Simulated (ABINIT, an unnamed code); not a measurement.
# Rhodium: vibrational entropy S against temperature, fitted and tested on a withheld row

The database entry behind the starting cell differs from later determinations by our own check (an axis about 0.2 % short against later determinations), so it need not match the best structure at ambient conditions.

System: Rhodium, 1 Rh in the cell, space group Fm-3m. Cell as run: a = 2.711, b = 2.711, c = 2.711 Å, angles 60.0, 60.0, 60.0°, 1 atoms.

Method: DFT PBE, scalar-relativistic, plane waves, PseudoDojo norm-conserving pseudopotentials (ABINIT 10.8.3). Settings shared by all rows: cutoff 40 Ha, 12×12×12 k-mesh, nonlocal form Legendre, Gaussian occupations, smearing width 0.01 Ha, 4×4×4 q-mesh, DOS mesh 20×20×20. The base run prints -1.2 GPa, mostly the error of a finite basis; the relaxation, with a smoothed and higher cutoff, had brought the cell to rest. These are harmonic frequencies at zero temperature: anharmonic shifts and linewidths and thermal expansion are left out. Electron-phonon sums were run after this but are left out, since no second program bore their λ out within 30 %; a λ that a log prints is not taken as a result. The cutoff lies under the value recommended for these files.

Harmonic thermodynamic functions per atom, summed over the density of states scaled to three modes an atom; melting is ignored.

Computed values, one withheld:

| temperature (K) | vibrational entropy S (J/mol-atom/K) |
| --- | --- |
| 0 | 0.00 |
| 50 | 1.86 |
| 100 | 9.17 |
| 200 | 22.54 |
| 300 | 31.82 |
| 400 | 38.69 |
| 500 | ? |
| 600 | 48.58 |
| 700 | 52.38 |
| 800 | 55.68 |
| 900 | 58.60 |
| 1000 | 61.21 |

Q: What vibrational entropy S should the row at temperature = 500 K hold? Fit a suitable law to the other rows.

**Law.** At high temperature the harmonic entropy is S = 3R [ln(T/θ₀) + 1] + b/T², with kθ₀ the geometric mean of ħω, so S − 3R ln T is a straight line in 1/T² (3R = 24.943 J/(mol K), T in K). Only rows from 300 K up are used. In symbols, S − 3R ln T = c0 + c1 (10⁴/T²), with vibrational entropy S in J/mol-atom/K.

**Fit.** Least squares on 7 rows: the means are 0.0371096 for 10⁴/T² and -110.92 for S − 3R ln T; the sums about the means are Sxx = 0.00829651 and Sxy = 0.0525895. So c1 = Sxy/Sxx = 6.3388 and c0 = -110.92 − c1 × 0.0371096 = -111.155.

| temperature (K) | 10⁴/T² | S − 3R ln T | computed | fit | computed − fit |
| --- | --- | --- | --- | --- | --- |
| 300 | 0.11111 | -110.4517 | 31.82 | 31.821 | -0.001 |
| 400 | 0.0625 | -110.7575 | 38.69 | 38.689 | 0.001 |
| 600 | 0.027778 | -110.9812 | 48.58 | 48.582 | -0.002 |
| 700 | 0.020408 | -111.0262 | 52.38 | 52.381 | -0.001 |
| 800 | 0.015625 | -111.0569 | 55.68 | 55.681 | -0.001 |
| 900 | 0.012346 | -111.0749 | 58.60 | 58.598 | 0.002 |
| 1000 | 0.01 | -111.0929 | 61.21 | 61.211 | -0.001 |

The intercept is 3R (1 − ln θ₀), so θ₀ = exp(1 − c0/3R) = 234 K, or 163 cm⁻¹.

**Prediction.** At temperature = 500 K, 10⁴/T² = 0.04, the fit gives S − 3R ln T = -110.9014, so the law predicts 44.112 J/mol-atom/K. The computed value is 44.11 J/mol-atom/K, within one unit of its last digit of the prediction. The row lies between fitted rows, so this is an interpolation.

Wall times in the study that this comes from, which may hold more runs than are used here (ABINIT, PBE, Rh, 1 atom, k-mesh 12×12×12, cutoff 40 Ha), on shared hosts:

| run | q-mesh | hardware | wall time |
| --- | --- | --- | --- |
| single point | – | 8 MPI ranks of Arm Neoverse V1 | 7.7 s |
| phonons by linear response | 4×4×4 | 8 MPI ranks of Arm Neoverse V1 | 30 min |
| phonon density of states | 4×4×4 | 1 thread of Arm Neoverse V1 | 0.7 s |

Each time is that of one step. Some steps read the files of earlier runs, which need not all be listed here.

[Hosts, paths, dates, database ids (printed as entryN), source tags and the programs' standing remarks are cut or masked in the printed files.]
